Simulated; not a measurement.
# As_O in ThGeO4 (I4_1/amd), charge −1, part 2 of 2

How does the lattice of ThGeO4 (I4_1/amd) respond to As_O at charge −1, and which states lie at the filling edge? The model is a cell of 48 host atoms with 1 O taken out and 1 As put in.

Plane-wave PAW DFT, PBEsol; relaxation and single points of a defect supercell at fixed charge in a uniform background.

So far: The structure; Relaxing the atoms, PBEsol.

## (3) Single point

Level of this step: plane-wave PAW DFT, PBEsol; single point of a charged defect supercell on the structure relaxed with PBEsol.

Defect states can disperse in a cell of this size, so the energy is taken again at a 2×2×2 shifted mesh, on the relaxed structure. This run also reports how far each state near the gap is spread.

The sampling is now a 2×2×2 shifted mesh.

Contents of qm1.point/input.yaml:

```yaml
crystal:
  checkpoint: "../qm1.relax.run"
  host: checkpoint
total_charge: -1
basis:
  ecutwfc: 420
  xc_grid: 2
hamiltonian:
  xc: pbesol
kpoints:
  mp_grid: { grid: [2, 2, 2], shift: [0.5, 0.5, 0.5] }
scf:
  occupations: { method: fermi_dirac, width: 0.01 }
  max_iter: 100
output:
  forces: true
  eigenvalues: true
  charged_corrections:
    epsilon: [3.93, 3.93, 4.27]
    static_epsilon: [14.55, 14.55, 13.71]
    defect_position: [0.319172, 0.501795, 0.498205]
  eigenstates: { localisation: true }
  populations: true
  band_densities: [{ bands: [v1, v1] }, { bands: [c1, c1] }]
  write_density: true
  write_potential: true
  volumetric_format: npy
  elf: true
checkpoint:
  read: "../qm1.relax.run"
  write: "../qm1.point.run"
  compress: false
  write_wavefunctions: false
  write_every: 100000
```

Command:

```bash
dft run input.yaml --threads 4 --pin off --max-ram 7536MiB --backend cpu --events-out ev --progress --plain --runs-dir out
```

Numbers of over 12 decimals in the logs are rounded to 6 here.

What it wrote:

```text
[...]
crystal.checkpoint: the structure is that of <dir>, a `relax` run, at its step 16: its result, under pbesol at a charge of -1 e; 48 atoms read, 0 with a starting moment; crystal.structure_sha256 for this input is
Th: projections on atomic orbitals take those of the free atom [Xe 4f14 5d10] 5f0 6s2 6p6 6d2 7s2, of charge +0.00 (hamiltonian.pseudopotentials.projection_atoms); [...]
[...]
Crystal: 48 atoms, lattice volume = 684.155 Å³
Basis set: ecut = 420 eV, 13357 PW (Γ), exchange–correlation on 144×144×144 points (8 copies of the dense FFT grid, shifted against one another)
Bands: 253, of which v1, the nominal top of the filled ones, is band 205 counted from 1 (204 counted from 0)
Symmetry: 1 space group operations
[...]
k-points: 4 of 8 (time reversal used)
[...]
Stability of the state it starts from, as read at its close in the unpolarized treatment: not read negative (Ritz values of 1 − χ₀K, real part plus size of imaginary part, from 1.1 to 1.9, by its mixing steps under no symmetry)
[...]
iter 1 solved again at ethr=9.37e-7 eV; its pass at ethr=3.10e-3 eV (dr2=3.84e-3 eV) is discarded
[...]
SCF iter   8: F=-160715.671842 eV  HF=-160715.671842 eV  |F-HF|=5.03e-9  |Δ(HF+E_count)|=   1.14e-9  Δρ=1.30e-6  dr2=1.19e-8  ethr=2.44e-11  ⟨swp⟩=10.0  Hψ=6199  notcnv=0
SCF 1 converged in 8 iterations: F = -160715.671842 eV  dr2 = 1.19e-8
[...]
SCF converged after 8 iterations
Free energy (F): -160715.671842 eV
[...]
Internal energy: -160715.671842 eV  (E = F + TS)
E sigma→0 (E₀):  -160715.671842 eV
Fermi energy:    10.927601 eV
[...]
--- Forces (eV/Å), atoms counted from 1 ---
  atom   1  Th     0.02094605     0.02138199    -0.02243482
  atom   2  Th     0.03841435     0.09647690    -0.09566349
  [... 2 atoms left out ...]
  atom   5  Th     0.04456897    -0.07673378    -0.03806728
  [... 9 atoms left out ...]
  atom  15  Ge     0.00556135     0.05772637     0.02246747
  [... 3 atoms left out ...]
  atom  19  O     -0.01982915    -0.02721976    -0.04590323
  [... 1 atom left out ...]
  atom  21  O     -0.00797360    -0.01125271     0.00260391
  [... 3 atoms left out ...]
  atom  25  O     -0.00286765    -0.00248172    -0.03484104
  [... 4 atoms left out ...]
  atom  30  As    -0.09540214    -0.01950633     0.03712102
  [... 3 atoms left out ...]
  atom  34  O      0.01597652    -0.03543959     0.01947637
  [... 6 atoms left out ...]
  atom  41  O     -0.02885989     0.02948679     0.07861313
  [... 6 atoms left out ...]
  atom  48  O     -0.01114624     0.02241528     0.01810990
  max |Σ_I F_I| component: 3.59e-5 eV/Å
[...]
F Makov-Payne    = n/a  (the rows are of the electrons' constant alone; dft place-levels tells what screens the charge)
[...]
--- Band table (eV) ---
[...]
[... further k-points left out ...]
--- Löwdin populations: 48 sites ---
  site symbol       q [e]
     0     Th     10.8514
     1     Th     10.9286
  [... 2 atoms left out ...]
     4     Th     10.9991
  [... 9 atoms left out ...]
    14     Ge     12.8632
  [... 3 atoms left out ...]
    18      O      6.5994
  [... 1 atom left out ...]
    20      O      6.6287
  [... 3 atoms left out ...]
    24      O      6.6218
  [... 4 atoms left out ...]
    29     As     15.3717
  [... 3 atoms left out ...]
    33      O      6.5993
  [... 6 atoms left out ...]
    40      O      6.6347
  [... 6 atoms left out ...]
    47      O      6.6139
  spilling = 0.003946 (of n_electrons = 410.000000)
--- Band densities, each state counted as filled ---
  window                                       electrons  max residual (eV)  cut levels
  bands: [v1, v1]                               2.000000             1.6e-9           0
  bands: [c1, c1]                               2.000000             4.5e-4           0
```

Run time: 59 s. Hardware: 4 threads of Arm Neoverse V2, shared host; peak memory 3.4 GiB.

Reading the cycles: dr2 is the Hartree energy of the density residual (eV), the measure of convergence; HF is the Harris–Foulkes estimate of the energy, which meets the free energy F at convergence.

Under PBEsol at a 2×2×2 shifted mesh the largest force component on this structure is 0.10 eV/Å.

States next to the filling edge at the first k-point, on the run's own zero (eigenstates.tsv). The participation number counts the atoms that a state is spread over, of 48; bands count from 0.

| spin | band | energy (eV) | occupation | participation | largest share on | share |
| --- | --- | --- | --- | --- | --- | --- |
| both | 199 | 7.848 | 2.00 | 18.7 | O39 | 0.12 |
| both | 200 | 7.945 | 2.00 | 19.7 | O39 | 0.14 |
| both | 201 | 7.989 | 2.00 | 15.0 | O23 | 0.18 |
| both | 202 | 8.679 | 2.00 | 8.5 | As30 | 0.25 |
| both | 203 | 9.552 | 2.00 | 4.7 | As30 | 0.41 |
| both | 204 | 9.773 | 2.00 | 3.6 | As30 | 0.51 |
| both | 205 | 12.080 | 0.00 | 31.0 | Ge11 | 0.10 |
| both | 206 | 12.632 | 0.00 | 24.2 | Ge11 | 0.10 |
| both | 207 | 12.806 | 0.00 | 19.5 | Th8 | 0.11 |
| both | 208 | 12.923 | 0.00 | 23.5 | Th5 | 0.08 |
| both | 209 | 12.982 | 0.00 | 17.0 | Th5 | 0.15 |

Under PBEsol at the first k-point of a 2×2×2 shifted mesh, the highest filled state is spread over 4 of 48 atoms, and the lowest empty one, 2.31 eV above it, is spread over 31 of 48 atoms.

Valence electrons by atom (Löwdin), nearest atoms first, with the excess over far atoms of the same element, which can also hold differences between inequivalent host sites (the log counts sites from 0):

| atom | distance from the centre (Å) | electrons | excess |
| --- | --- | --- | --- |
| As30 | 1.32 | 15.372 | - |
| Ge15 | 2.00 | 12.863 | 0.331 |
| Th2 | 2.53 | 10.929 | 0.062 |
| Th5 | 2.54 | 10.999 | 0.133 |
| O19 | 2.71 | 6.599 | -0.016 |
| O41 | 2.74 | 6.635 | 0.019 |
| O34 | 2.99 | 6.599 | -0.016 |
| O25 | 3.05 | 6.622 | 0.006 |

Smooth density of the highest filled band in the ac plane at fractional y = 0.502, through the centre, with atoms of Th and Ge and O within 0.45 Å of it.

Ten even steps from '0' (0.00 Å⁻³) to '9' (0.28 Å⁻³), each cell a mean:
```
000000000000000000000000000
000000000000000000000000000
000000000000000000000000000
000000000000000000000000000
000000000000000000000000000
000000000000000000000000000
000000000000000000000000000
000000000000000000000000000
000000000000000000000000000
000000000000000000000000000
000000000000000000000000000
000000011000000000000000000
000000011000000000000000000
000000000000000000000000000
000000000012221000000000000
000000000134652100231100000
000000000137985200021100000
000000000025775210000000000
000000000001333210000000000
000000000000111100000000000
000000000000000000000000000
000000000000000000000000000
000000000000000000000000000
000000000000000000000000000
```
Columns run along a (9.7 Å), rows up along c (10.2 Å). Atoms in or near the plane, at fractional coordinates: Th at (0.49, 0.01), Ge at (0.53, 0.49), O at (0.12, 0.87), O at (0.74, 0.34).

Smooth density of the lowest empty band in the ac plane at fractional y = 0.502, through the centre, with atoms of Th and Ge and O within 0.45 Å of it.

Ten even steps from '_' (-0.04 × 1e-2 Å⁻³) to '@' (1.72 × 1e-2 Å⁻³), each cell a mean:
```
________..____________..--++##++::..__________________
__________________________..::++::____________________
____....______________________....____________________
____--##--____________________________________________
____..==--____________________________________________
______________________________________________________
__..................__________________________________
__..::--======----::..____________________....________
__..::==**##****++====::....____________........______
____..==**%%%%##****####++--::..________........______
______--++######****##@@%%++==::..____________________
______..--++****++==++####::__--::..__________....____
____......::--==--::::--==::__..::..__________::--..__
______::--......::..::............______________..____
________----..____..--::::..__________..______________
__________....______..::::::..________..::____________
______________________....::::..________..____________
________________________........______________________
____________..__________..........____________________
________________________..........__..________________
__________________........::::..______..____....______
____________________..--::++==..______________....____
____________________..==****++..______________________
____________________..++%%%%**--::..__________..______
```
Columns run along a (9.7 Å), rows up along c (10.2 Å). Atoms in or near the plane, at fractional coordinates: Th at (0.49, 0.01), Ge at (0.53, 0.49), O at (0.12, 0.87), O at (0.74, 0.34).

ELF in the ac plane at fractional y = 0.502, through the centre, with atoms of Th and Ge and O within 0.45 Å of it. It is the smooth field of the valence electrons, not physical close to the nuclei.

Ten even steps from '_' (0.01) to '@' (0.83), each cell a mean:
```
..::::::::..--++**==::**%%==--%%@@====%%@@@@**::....__
++****++--::::==####++::**@@@@@@%%==::++@@@@%%++..__..
##@@@@%%**--::::++####--..--++**==::__..++####++..__::
**@@@@%%%%**--..::==++==..____..::....____::----..__..
::##@@@@@@%%==..__..::::..____::======::______________
__::**%%%%##++..______________..==****==::____________
____..--====--..________________::==++==::..__________
::..______..______________________..::::::........::--
++==..______________........__________....::::....--++
**++--..____......::::::::::::..________::--==--::::==
--==::..__..==++======--::..::::..______--**##**==::..
..::::......++####****++--____..::..____::**@@@@%%++..
....====--::==%%%%######**::____::::::..__--##@@@@%%==
....==**++----##%%##**##%%**--..::==****==..--##%%%%**
..__::==++--::++%%##++++####**----**@@%%@@**..::++**++
____..::--::..::**%%##++**####==::**%%####@@**....::::
____--**##**--..--##%%%%%%%%##==..--%%%%##@@@@==______
____++%%@@@@%%++::--##@@@@@@%%**::..==%%@@@@%%==..____
____::##@@@@@@%%==....==##%%%%**::____::==++--..______
..____--##@@@@@@**....::::----::..______..::..____::::
==..____::**%%##==::==####++::________..--++++--::--++
++--..______::::..--%%@@@@@@%%--__......::++####==--==
----::____________::%%%%----##%%::::++++==--++##++--::
..............::....++@@--__..%%##::**%%%%**----==::..
```
Columns run along a (9.7 Å), rows up along c (10.2 Å). Atoms in or near the plane, at fractional coordinates: Th at (0.49, 0.01), Ge at (0.53, 0.49), O at (0.12, 0.87), O at (0.74, 0.34).

## (4) A variation

The first relaxation is repeated from another random start, with a change in its input.

Contents of qm1.try1/input.yaml:

```yaml
crystal:
  lattice:
    - [0.0, 7.23753662, 6.53044721]
    - [7.23753662, 0.0, 6.53044721]
    - [7.23753662, 7.23753662, 0.0]
  atoms:
    - { symbol: Th, position: [0.0, 0.0, 0.5] }
    - { symbol: Th, position: [0.25, 0.25, 0.75] }
[... 2 atom lines left out ...]
    - { symbol: Th, position: [0.125, 0.625, 0.375] }
[... 9 atom lines left out ...]
    - { symbol: Ge, position: [0.5, 0.5, 0.5] }
[... 3 atom lines left out ...]
    - { symbol: O, position: [0.50179468, 0.31917169, 0.68082831] }
[... 1 atom line left out ...]
    - { symbol: O, position: [0.12679468, 0.44417169, 0.87320532] }
    - { symbol: O, position: [0.37679468, 0.69417169, 0.12320532] }
[... 2 atom lines left out ...]
    - { symbol: O, position: [0.19417169, 0.87679468, 0.30582831] }
    - { symbol: O, position: [0.44417169, 0.12679468, 0.55582831] }
[... 3 atom lines left out ...]
    - { symbol: As, position: [0.31917169, 0.50179468, 0.49820532] }
[... 3 atom lines left out ...]
    - { symbol: O, position: [0.49820532, 0.68082831, 0.50179468] }
[... 6 atom lines left out ...]
    - { symbol: O, position: [0.05582831, 0.37320532, 0.62679468] }
[... 5 atom lines left out ...]
    - { symbol: O, position: [0.68082831, 0.49820532, 0.31917169] }
    - { symbol: O, position: [0.93082831, 0.74820532, 0.56917169] }
  host:
    repeats: [1, 1, 1]
    atoms:
      - { symbol: Th, position: [0.0, 0.0, 0.5] }
      - { symbol: Th, position: [0.25, 0.25, 0.75] }
      # ... 46 more atoms of the perfect host
total_charge: -1
basis:
  ecutwfc: 420
  xc_grid: 2
hamiltonian:
  xc: pbesol
kpoints:
  mp_grid: { grid: [1, 1, 1] }
scf:
  occupations: { method: fixed }
  max_iter: 100
output:
  forces: true
  charged_corrections:
    epsilon: [3.93, 3.93, 4.27]
    static_epsilon: [14.55, 14.55, 13.71]
    defect_position: [0.319172, 0.501795, 0.498205]
relax:
  f_tol: 0.05
  max_steps: 40
  random_displacement: { amplitude: 0.05, seed: 6348 }
```

What it wrote:

```text
[...]
Crystal: 48 atoms, lattice volume = 684.155 Å³
Basis set: ecut = 420 eV, 13357 PW (Γ), exchange–correlation on 144×144×144 points (8 copies of the dense FFT grid, shifted against one another)
Bands: 253, of which v1, the nominal top of the filled ones, is band 205 counted from 1 (204 counted from 0)
Symmetry: 1 space group operations
k-points: 1
[...]
SCF iter   1: F=—  HF=-160709.738329 eV  |F-HF|=—  |Δ(HF+E_count)|=         —  Δρ=2.00e-2  dr2=2.59e0  ethr=1.77e-3  ⟨swp⟩=5.0  Hψ=826  notcnv=0  defer=44
[...]
SCF iter   7: F=-160709.045625 eV  HF=-160709.045627 eV  |F-HF|=1.39e-6  |Δ(HF+E_count)|=   1.99e-5  Δρ=4.07e-5  dr2=1.15e-5  ethr=1.52e-8  ⟨swp⟩=5.0  Hψ=765  notcnv=0
SCF 1 converged in 7 iterations: F = -160709.045625 eV  dr2 = 1.15e-5
[...]
relax step   1: F+E_penalty+E_count = -160709.04562542 eV  Δ(F+E_penalty+E_count) = +0.000e0 eV  max|allowed force component| = 1.171e1 eV/Å  Δτ_max = 0.0000 Å  (7 SCF iters, dr2 threshold 6.25e-5 eV, accepted)
[...]
relax step   2: F+E_penalty+E_count = -160712.48233251 eV  Δ(F+E_penalty+E_count) = -3.437e0 eV  max|allowed force component| = 3.430e0 eV/Å  Δτ_max = 0.1950 Å  (6 SCF iters, dr2 threshold 1.00e-4 eV, accepted)
[...]
relax step   5: F+E_penalty+E_count = -160714.84777604 eV  Δ(F+E_penalty+E_count) = -1.413e-1 eV  max|allowed force component| = 2.457e-1 eV/Å  Δτ_max = 0.2000 Å  (6 SCF iters, dr2 threshold 6.56e-5 eV, accepted)
[...]
[... 9 atoms left out ...]
  atom  15  Ge    -0.01585715    -0.00117160     0.01951754
  [... 3 atoms left out ...]
  atom  19  O     -0.00516575    -0.00533299    -0.00346392
  [... 2 atoms left out ...]
  atom  22  O      0.01131857    -0.00507869    -0.00088116
  [... 3 atoms left out ...]
  atom  26  O     -0.02463987    -0.00052028     0.01761206
  [... 3 atoms left out ...]
  atom  30  As     0.00005905     0.00040880     0.00685644
  [... 3 atoms left out ...]
  atom  34  O     -0.00501240    -0.00794338     0.00253922
  [... 6 atoms left out ...]
  atom  41  O      0.00112795     0.00059022    -0.00058308
[...]
atom  47  O      0.00315999     0.00330108    -0.01062723
  [... 1 atom left out ...]
  max |Σ_I F_I| component: 2.92e-5 eV/Å
[...]
--- Band table (eV) ---
[...]
--- Relaxed structure (16 steps of the walk, 14 accepted, 0 SCFs on fresh bases) ---
  F+E_penalty+E_count = -160715.48654636 eV   max|allowed force component| = 3.708e-2 eV/Å
  atoms:
    - { symbol: Th, position: [-0.007118, 0.005952, 0.505739] }
    - { symbol: Th, position: [0.254502, 0.241562, 0.751321] }
[...]
- { symbol: Th, position: [0.102297, 0.641362, 0.373374] }
[...]
- { symbol: Ge, position: [0.535017, 0.484982, 0.493132] }
[...]
- { symbol: O, position: [0.496127, 0.326721, 0.696011] }
[...]
- { symbol: O, position: [0.342148, 0.735787, 0.088873] }
[...]
- { symbol: O, position: [0.462513, 0.077937, 0.592874] }
    [... 3 atoms left out ...]
    - { symbol: As, position: [0.418286, 0.438131, 0.384473] }
    [... 3 atoms left out ...]
    - { symbol: O, position: [0.505686, 0.676767, 0.498328] }
    [... 6 atoms left out ...]
    - { symbol: O, position: [0.050147, 0.380051, 0.632981] }
    [... 5 atoms left out ...]
    - { symbol: O, position: [0.742203, 0.479786, 0.337267] }
    [... 1 atom left out ...]
[key lines of the parts left out:]
SCF converged after 9 iterations
Free energy (F): -160715.486546 eV
Fermi energy:    9.811332 eV
```

Run time: 55 s. Hardware: 4 threads; peak memory 0.94 GiB.

What was changed: loose forces. The energy moves by 0.7 meV alone, so this change doesn't matter here.

## (5) Results

* charge: −1
* total moment: none, the run has no spin polarisation
* energy gained in the first finished relaxation of this state as set up: 8.41 eV, from the randomly displaced start
* largest displacement from the ideal sites: 1.31 Å
* neighbours of As30: Ge 2.25, Ge 2.68, Th 2.84, O 2.88, O 2.88, O 2.97 Å
* move of As30 off its site: 1.31 Å
* highest filled state at the first k-point: spread over 4 of 48 atoms
* lowest empty state at the first k-point: 2.31 eV above it, spread over 31 of 48 atoms

In words: At charge −1 the cell relaxes by 8.41 eV from its start (a figure that depends in part on that start) in its first finished relaxation; after the last one (PBEsol) atoms stand up to 1.31 Å from the ideal sites; at the first k-point the highest filled state is spread over 4 of 48 atoms and the lowest empty one lies 2.31 eV above it. The energy fell by 8.410 eV from the randomly displaced start; against the sites as typed, As30 ends farthest off, by 1.31 Å, once the mean shift is taken out. As30 ends 1.32 Å from where it was put, so the defect's name tells the start alone. Keep in mind: PBEsol makes the gap too small and tends to spread out bound carriers; spin–orbit coupling, which can matter with heavy atoms, is left out.

[Logs are printed without paths, hosts, clocks, repeated set-up lines and the standing remarks that a program may print on its own settings, such as how far it seeks lower states.]

[Hosts, paths, dates, database ids (printed as entryN), source tags and the programs' standing remarks are cut or masked in the printed files.]

[A defect's name tells the site on which it was built; relaxed atoms can leave that site.]

[For some hosts the program warned that the k-mesh of the response run may be too coarse for force constants and the static dielectric constant; such warnings are not shown here.]
